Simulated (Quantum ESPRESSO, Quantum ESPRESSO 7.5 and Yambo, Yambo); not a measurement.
## Quasiparticle gap of MoSeS (2H monolayer (Janus)) in Yambo

Wanted: ground state, empty states, screening and self-energy for MoSeS (2H monolayer (Janus)).

Calculated with Quantum ESPRESSO 7.5 and Yambo 5.3.0; PBE and many-body steps on it, plane waves.

**Experimental background.**

- Gap 1.755 eV: optical gap, A-exciton transition energy from PL; photoluminescence; 77 K; monolayer (exfoliated MoSe2 monolayer thermally sulfurized at 800 C) on SiO2/Si (“Lifetime of Excitons in Janus Monolayer MoSSe Prepared from Exfoliated MoSe2”, 2021, arxiv:2112.11211).

## (1) The structure

The cell holds 3 atoms: 1 Mo, 1 S and 1 Se. Cell: a = 3.252 Å, b = 3.252 Å, c = 16.000 Å, α = 90.0°, β = 90.0°, γ = 120.0°. Vacuum lies along c.

The structure was relaxed with PBE. The runs that relaxed it are not among those shown.

## (2) Ground state

This step: Quantum ESPRESSO 7.5; DFT, PBE, plane waves, norm-conserving pseudopotentials.

The ground-state density comes first.

Input file pw.in:

```
&control
  calculation = 'scf'
  prefix = 'x'
  outdir = 'o'
  pseudo_dir = 'pseudo'
/
&system
  ibrav = 0
  nat = 3
  ntyp = 3
  ecutwfc = 104.0
  nbnd = 27
  force_symmorphic = .true.
/
&electrons
  conv_thr = 1e-10
  electron_maxstep = 80
  mixing_beta = 0.5
/
ATOMIC_SPECIES
  Mo 95.95 Mo.upf
  S 32.06 S.upf
  Se 78.971 Se.upf
CELL_PARAMETERS angstrom
  3.2520935078 0.0000000001 0.0000000000
  -1.6260467539 2.8163955932 0.0000000000
  0.0000000000 0.0000000000 16.0000000000
ATOMIC_POSITIONS crystal
  Mo 0.3333333333 0.6666666667 0.5036921170
  S 0.6666666667 0.3333333333 0.5991880264
  Se 0.6666666667 0.3333333333 0.3971198566
K_POINTS automatic
  12 12 1 0 0 0
```

Command:

```sh
$ OMP_NUM_THREADS=1 mpirun -n 8 pw.x -nk 8 -in pw.in > pw.out
```

The program printed:

```text
Program PWSCF v.7.5 starts

     This program is part of the open-source Quantum ESPRESSO suite
     for quantum simulation of materials; please cite
         "P. Giannozzi et al., J. Phys.:Condens. Matter 21 395502 (2009);
         "P. Giannozzi et al., J. Phys.:Condens. Matter 29 465901 (2017);
         "P. Giannozzi et al., J. Chem. Phys. 152 154105 (2020);
     in publications or presentations arising from this work. More details at
     Message from routine setup:
     using ibrav=0 with symmetry is DISCOURAGED, use correct ibrav instead

     G-vector sticks info

     bravais-lattice index     =            0
     lattice parameter (alat)  =       6.1456  a.u.
     unit-cell volume          =     988.9476 (a.u.)^3
     number of atoms/cell      =            3
     number of atomic types    =            3
     number of electrons       =        44.00
     number of Kohn-Sham states=           27
     kinetic-energy cutoff     =     104.0000  Ry
     charge density cutoff     =     416.0000  Ry
     scf convergence threshold =      1.0E-10
     mixing beta               =       0.5000
     number of iterations used =            8  plain     mixing
     Exchange-correlation= PBE
                           (   1   4   3   4   0   0   0)

     celldm(1)=   6.145566  celldm(2)=   0.000000  celldm(3)=   0.000000
     celldm(4)=   0.000000  celldm(5)=   0.000000  celldm(6)=   0.000000

     crystal axes: (cart. coord. in units of alat)
               a(1) = (   1.000000   0.000000   0.000000 )
               a(2) = (  -0.500000   0.866025   0.000000 )
               a(3) = (   0.000000   0.000000   4.919908 )

     reciprocal axes: (cart. coord. in units 2 pi/alat)
               b(1) = (  1.000000  0.577350 -0.000000 )
               b(2) = ( -0.000000  1.154701  0.000000 )
               b(3) = (  0.000000 -0.000000  0.203256 )
     Pseudo is Norm-conserving + core correction, Zval = 14.0
     Generated using ONCVPSP code by D. R. Hamann
     Using radial grid of 1640 points,  6 beta functions with:
     Pseudo is Norm-conserving + core correction, Zval =  6.0
     Generated using ONCVPSP code by D. R. Hamann
     Using radial grid of 1146 points,  6 beta functions with:
     Pseudo is Norm-conserving + core correction, Zval = 24.0
     Generated using ONCVPSP code by D. R. Hamann
     Using radial grid of 1214 points,  6 beta functions with:
     Mo               14.00    95.95000     Mo( 1.00)
     S                 6.00    32.06000     S ( 1.00)
     Se               24.00    78.97100     Se( 1.00)

      6 Sym. Ops. (no inversion) found

   Cartesian axes

     site n.     atom                  positions (alat units)
         1        Mo     tau(   1) = (  -0.0000000   0.5773503   2.4781187  )
         2        S      tau(   2) = (   0.5000000   0.2886751   2.9479498  )
         3        Se     tau(   3) = (   0.5000000   0.2886751   1.9537931  )

     number of k points=    19
                       cart. coord. in units 2pi/alat
        k(    1) = (   0.0000000   0.0000000   0.0000000), wk =   0.0138889
        k(    2) = (  -0.0000000   0.0962250   0.0000000), wk =   0.0833333
        k(    3) = (  -0.0000000   0.1924501   0.0000000), wk =   0.0833333
        k(    4) = (  -0.0000000   0.2886751   0.0000000), wk =   0.0833333
        k(    5) = (  -0.0000000   0.3849002   0.0000000), wk =   0.0833333
        k(    6) = (  -0.0000000   0.4811252   0.0000000), wk =   0.0833333
        k(    7) = (   0.0000000  -0.5773503   0.0000000), wk =   0.0416667
        k(    8) = (   0.0833333   0.1443376   0.0000000), wk =   0.0833333
        k(    9) = (   0.0833333   0.2405626   0.0000000), wk =   0.1666667
        k(   10) = (   0.0833333   0.3367877   0.0000000), wk =   0.1666667
     [... 7 further rows ...]
        k(   18) = (   0.2500000   0.5292377   0.0000000), wk =   0.1666667
        k(   19) = (   0.3333333   0.5773503   0.0000000), wk =   0.0277778

     Dense  grid:   141473 G-vectors     FFT dimensions: (  40,  40, 200)

     Initial potential from superposition of free atoms

     starting charge      43.9985, renormalised to      44.0000
     Starting wfcs are   27 randomized atomic wfcs

     per-process dynamical memory:   105.8 Mb

     Self-consistent Calculation

     iteration #  1     ecut=   104.00 Ry     beta= 0.50

     Threshold (ethr) on eigenvalues was too large:
     Diagonalizing with lowered threshold

     total energy              =    -839.16310609 Ry
     estimated scf accuracy    <       0.39899289 Ry

     iteration #  2     ecut=   104.00 Ry     beta= 0.50

     total energy              =    -839.07982087 Ry
     estimated scf accuracy    <       1.64911114 Ry

     iteration #  3     ecut=   104.00 Ry     beta= 0.50

     total energy              =    -839.32309508 Ry
     estimated scf accuracy    <       0.04635571 Ry

     iteration #  4     ecut=   104.00 Ry     beta= 0.50

     total energy              =    -839.32623986 Ry
     estimated scf accuracy    <       0.00281592 Ry

     iteration #  5     ecut=   104.00 Ry     beta= 0.50

     total energy              =    -839.32665899 Ry
     estimated scf accuracy    <       0.00276105 Ry

     iteration #  6     ecut=   104.00 Ry     beta= 0.50

     total energy              =    -839.32676777 Ry
     estimated scf accuracy    <       0.00053852 Ry

     iteration #  7     ecut=   104.00 Ry     beta= 0.50

     total energy              =    -839.32684094 Ry
     estimated scf accuracy    <       0.00000551 Ry

     iteration #  8     ecut=   104.00 Ry     beta= 0.50

     total energy              =    -839.32684257 Ry
     estimated scf accuracy    <       0.00000045 Ry

     iteration #  9     ecut=   104.00 Ry     beta= 0.50

     total energy              =    -839.32684267 Ry
     estimated scf accuracy    <       0.00000014 Ry

     iteration # 10     ecut=   104.00 Ry     beta= 0.50

     total energy              =    -839.32684270 Ry
     estimated scf accuracy    <       0.00000001 Ry

     iteration # 11     ecut=   104.00 Ry     beta= 0.50

     total energy              =    -839.32684270 Ry
     estimated scf accuracy    <          9.2E-10 Ry

     iteration # 12     ecut=   104.00 Ry     beta= 0.50

     End of self-consistent calculation

          k = 0.0000 0.0000 0.0000 ( 17583 PWs)   bands (ev):

  -206.5833-146.0844-146.0844-146.0279 -59.6954 -46.2792 -46.2792 -46.2296
   -46.2296 -46.2123 -33.8360 -33.6495 -33.6495 -13.0256 -11.7428  -4.2915
    -1.3015  -1.3015  -0.7310  -0.0412  -0.0412   1.1497   3.9510   3.9510
     4.2748   4.2748   5.7383

          k =-0.0000 0.0962 0.0000 ( 17629 PWs)   bands (ev):

  -206.5833-146.0844-146.0844-146.0279 -59.6935 -46.2792 -46.2789 -46.2298
   -46.2297 -46.2121 -33.8319 -33.6698 -33.6541 -12.9289 -11.6953  -4.1768
    -1.5634  -1.2257  -0.9553  -0.1733   0.0547   1.1126   3.7703   3.8995
     4.0382   4.2134   5.9125

          k =-0.0000 0.1925 0.0000 ( 17639 PWs)   bands (ev):

  -206.5833-146.0844-146.0844-146.0279 -59.6884 -46.2792 -46.2780 -46.2300
   -46.2298 -46.2116 -33.8206 -33.7250 -33.6668 -12.6526 -11.5604  -3.8782
    -2.1144  -1.4880  -1.0917  -0.3985   0.0265   0.9085   3.2739   3.7060
     3.7940   4.5061   6.3188

          k =-0.0000 0.2887 0.0000 ( 17659 PWs)   bands (ev):

     [... further k-points ...]

     highest occupied, lowest unoccupied level (ev):     1.1497    2.7094

!    total energy              =    -839.32684270 Ry
     estimated scf accuracy    <          2.8E-11 Ry

     The total energy is the sum of the following terms:
     one-electron contribution =   -2617.50510269 Ry
     hartree contribution      =    1277.50999038 Ry
     xc contribution           =     -84.68181246 Ry
     ewald contribution        =     585.35008207 Ry

     convergence has been achieved in  12 iterations

     XML data file, charge density, pseudopotentials, collected wavefunctions

=------------------------------------------------------------------------------=
   JOB DONE.
=------------------------------------------------------------------------------=
```

It took 31 s on 8 MPI ranks of Arm Neoverse V2, shared host; peak memory 1.3 GiB.

This step gave:

```yaml
total_energy: -11419.6235 eV
gap: 1.560 eV
k_of_the_valence_top: 0, 0, 0
k_of_the_conduction_bottom: 0.3333, 0.3333, 0
least_direct_gap: 1.566 eV
```

The gap is indirect, with the least direct gap 0.006 eV higher.

## (3) Bands along the symmetry lines

Levels along a band path, at the cheap level, show where the edges lie and whether the meshes to come will hold them.

Input file pw.in:

```
&control
  calculation = 'bands'
  prefix = 'x'
  outdir = 'o'
  pseudo_dir = 'pseudo'
/
&system
  ibrav = 0
  nat = 3
  ntyp = 3
  ecutwfc = 104.0
  nbnd = 28
  force_symmorphic = .true.
/
&electrons
  conv_thr = 1e-9
  electron_maxstep = 80
  diago_full_acc = .true.
  diago_thr_init = 5e-6
/
ATOMIC_SPECIES
  Mo 95.95 Mo.upf
  S 32.06 S.upf
  Se 78.971 Se.upf
CELL_PARAMETERS angstrom
  3.2520935078 0.0000000001 0.0000000000
  -1.6260467539 2.8163955932 0.0000000000
  0.0000000000 0.0000000000 16.0000000000
ATOMIC_POSITIONS crystal
  Mo 0.3333333333 0.6666666667 0.5036921170
  S 0.6666666667 0.3333333333 0.5991880264
  Se 0.6666666667 0.3333333333 0.3971198566
K_POINTS crystal
  25
  0.00000000 0.00000000 0.00000000 1
  0.06250000 0.00000000 0.00000000 1
  0.12500000 0.00000000 0.00000000 1
  0.18750000 0.00000000 0.00000000 1
  0.25000000 0.00000000 0.00000000 1
  0.31250000 0.00000000 0.00000000 1
  0.37500000 0.00000000 0.00000000 1
  0.43750000 0.00000000 0.00000000 1
  0.50000000 0.00000000 0.00000000 1
  0.47916667 0.04166667 0.00000000 1
  0.45833333 0.08333333 0.00000000 1
  0.43750000 0.12500000 0.00000000 1
  0.41666666 0.16666666 0.00000000 1
  0.39583333 0.20833333 0.00000000 1
  0.37500000 0.25000000 0.00000000 1
  0.35416666 0.29166666 0.00000000 1
  0.33333333 0.33333333 0.00000000 1
  0.29166666 0.29166666 0.00000000 1
  0.25000000 0.25000000 0.00000000 1
  0.20833333 0.20833333 0.00000000 1
  0.16666666 0.16666666 0.00000000 1
  0.12500000 0.12500000 0.00000000 1
  0.08333333 0.08333333 0.00000000 1
  0.04166667 0.04166667 0.00000000 1
  0.00000000 0.00000000 0.00000000 1
```

The program printed:

```text
[banner, memory and clock lines left out]
Program PWSCF v.7.5 starts

     Atomic positions and unit cell read from directory:
     o/x.save/

     Message from routine setup:
     using ibrav=0 with symmetry is DISCOURAGED, use correct ibrav instead

     G-vector sticks info

     bravais-lattice index     =            0
     lattice parameter (alat)  =       6.1456  a.u.
     unit-cell volume          =     988.9476 (a.u.)^3
     number of atoms/cell      =            3
     number of atomic types    =            3
     number of electrons       =        44.00
     number of Kohn-Sham states=           28
     kinetic-energy cutoff     =     104.0000  Ry
     charge density cutoff     =     416.0000  Ry
     Exchange-correlation= PBE
                           (   1   4   3   4   0   0   0)

     celldm(1)=   6.145566  celldm(2)=   0.000000  celldm(3)=   0.000000
     celldm(4)=   0.000000  celldm(5)=   0.000000  celldm(6)=   0.000000

     crystal axes: (cart. coord. in units of alat)
               a(1) = (   1.000000   0.000000   0.000000 )
               a(2) = (  -0.500000   0.866025   0.000000 )
               a(3) = (   0.000000   0.000000   4.919908 )

     reciprocal axes: (cart. coord. in units 2 pi/alat)
               b(1) = (  1.000000  0.577350 -0.000000 )
               b(2) = ( -0.000000  1.154701  0.000000 )
               b(3) = (  0.000000 -0.000000  0.203256 )
     Pseudo is Norm-conserving + core correction, Zval = 14.0
     Generated using ONCVPSP code by D. R. Hamann
     Using radial grid of 1640 points,  6 beta functions with:
     Pseudo is Norm-conserving + core correction, Zval =  6.0
     Generated using ONCVPSP code by D. R. Hamann
     Using radial grid of 1146 points,  6 beta functions with:
     Pseudo is Norm-conserving + core correction, Zval = 24.0
     Generated using ONCVPSP code by D. R. Hamann
     Using radial grid of 1214 points,  6 beta functions with:
     Mo               14.00    95.95000     Mo( 1.00)
     S                 6.00    32.06000     S ( 1.00)
     Se               24.00    78.97100     Se( 1.00)

      6 Sym. Ops. (no inversion) found

   Cartesian axes

     site n.     atom                  positions (alat units)
         1        Mo     tau(   1) = (  -0.0000000   0.5773503   2.4781187  )
         2        S      tau(   2) = (   0.5000000   0.2886751   2.9479498  )
         3        Se     tau(   3) = (   0.5000000   0.2886751   1.9537931  )

     number of k points=    25
                       cart. coord. in units 2pi/alat
        k(    1) = (   0.0000000   0.0000000   0.0000000), wk =   0.0800000
        k(    2) = (   0.0625000   0.0360844   0.0000000), wk =   0.0800000
        k(    3) = (   0.1250000   0.0721688   0.0000000), wk =   0.0800000
[...]
[... 13 further rows ...]
        k(   24) = (   0.0416667   0.0721688   0.0000000), wk =   0.0800000
        k(   25) = (   0.0000000   0.0000000   0.0000000), wk =   0.0800000

     Dense  grid:   141473 G-vectors     FFT dimensions: (  40,  40, 200)

     The potential is recalculated from file :
     o/x.save/charge-density

     Starting wfcs are   27 randomized atomic wfcs +    1 random wfcs

     Band Structure Calculation

     End of band structure calculation

          k = 0.0000 0.0000 0.0000 ( 17583 PWs)   bands (ev):

  -206.5832-146.0844-146.0844-146.0278 -59.6953 -46.2792 -46.2792 -46.2296
   -46.2296 -46.2122 -33.8360 -33.6494 -33.6494 -13.0256 -11.7428  -4.2915
    -1.3014  -1.3014  -0.7309  -0.0411  -0.0411   1.1497   3.9510   3.9510
     4.2748   4.2748   5.7383   6.5017

          k = 0.0625 0.0361 0.0000 ( 17625 PWs)   bands (ev):

  -206.5832-146.0844-146.0844-146.0278 -59.6942 -46.2792 -46.2790 -46.2297
   -46.2296 -46.2121 -33.8336 -33.6610 -33.6520 -12.9709 -11.7159  -4.2262
[...]
4.0360   4.2221   5.8426   6.5786

          k = 0.1250 0.0722 0.0000 ( 17645 PWs)   bands (ev):

  -206.5832-146.0844-146.0844-146.0278 -59.6912 -46.2792 -46.2785 -46.2298
[...]
3.9512   4.3246   6.0905   6.8010

[...]
k = 0.0417 0.0722 0.0000 ( 17632 PWs)   bands (ev):

  -206.5832-146.0844-146.0844-146.0278 -59.6939 -46.2792 -46.2789 -46.2297
[...]
4.0450   4.2109   5.8736   6.6038

          k = 0.0000 0.0000 0.0000 ( 17583 PWs)   bands (ev):

  -206.5832-146.0844-146.0844-146.0278 -59.6953 -46.2792 -46.2792 -46.2296
   -46.2296 -46.2122 -33.8360 -33.6494 -33.6494 -13.0256 -11.7428  -4.2915
    -1.3014  -1.3014  -0.7309  -0.0411  -0.0411   1.1497   3.9510   3.9510
     4.2748   4.2748   5.7383   6.5017

     XML data file, pseudopotentials, collected wavefunctions
```

The job ended after 12 s (8 MPI ranks; peak memory 1.1 GiB; 87 s of CPU time).

Numbers from this step:

- gap: 1.560 eV
- k of the valence top: 0, 0, 0
- k of the conduction bottom: 0.3333, 0.3333, 0
- least direct gap: 1.566 eV

The gap is 1.560 eV, as in the run before at this level.

Electronic bands along the path, in eV, zero at the top of the highest filled band:

| point | band 19 | band 20 | band 21 | band 22 | band 23 | band 24 | band 25 | band 26 |
| --- | --- | --- | --- | --- | --- | --- | --- | --- |
| Γ | -1.88 | -1.19 | -1.19 | 0.00 | 2.80 | 2.80 | 3.13 | 3.13 |
| halfway | -2.38 | -1.44 | -1.40 | -0.64 | 1.93 | 2.33 | 2.81 | 3.72 |
| M | -2.95 | -1.86 | -0.76 | -0.61 | 2.07 | 2.49 | 3.68 | 4.16 |
| halfway | -3.03 | -2.28 | -1.86 | -0.24 | 1.96 | 2.78 | 3.32 | 4.14 |
| K | -3.45 | -2.87 | -2.09 | -0.01 | 1.56 | 2.84 | 3.30 | 4.59 |
| halfway | -3.01 | -1.78 | -1.15 | -0.59 | 1.73 | 2.30 | 2.61 | 4.00 |
| Γ | -1.88 | -1.19 | -1.19 | 0.00 | 2.80 | 2.80 | 3.13 | 3.13 |

(Part 1 of 3 ends here.)

[Paths, hosts, dates, memory and timing lines, banners, echoed tables and standing remarks are left out of the program output.]

[Logs are printed without paths, hosts, clocks, repeated set-up lines and the standing remarks that a program may print on its own settings, such as how far it seeks lower states.]

[Runs of the session that timed out or met a known fault of the program may be left out.]

[Hosts, paths, dates, database ids (printed as entryN), source tags and the programs' standing remarks are cut or masked in the printed files.]
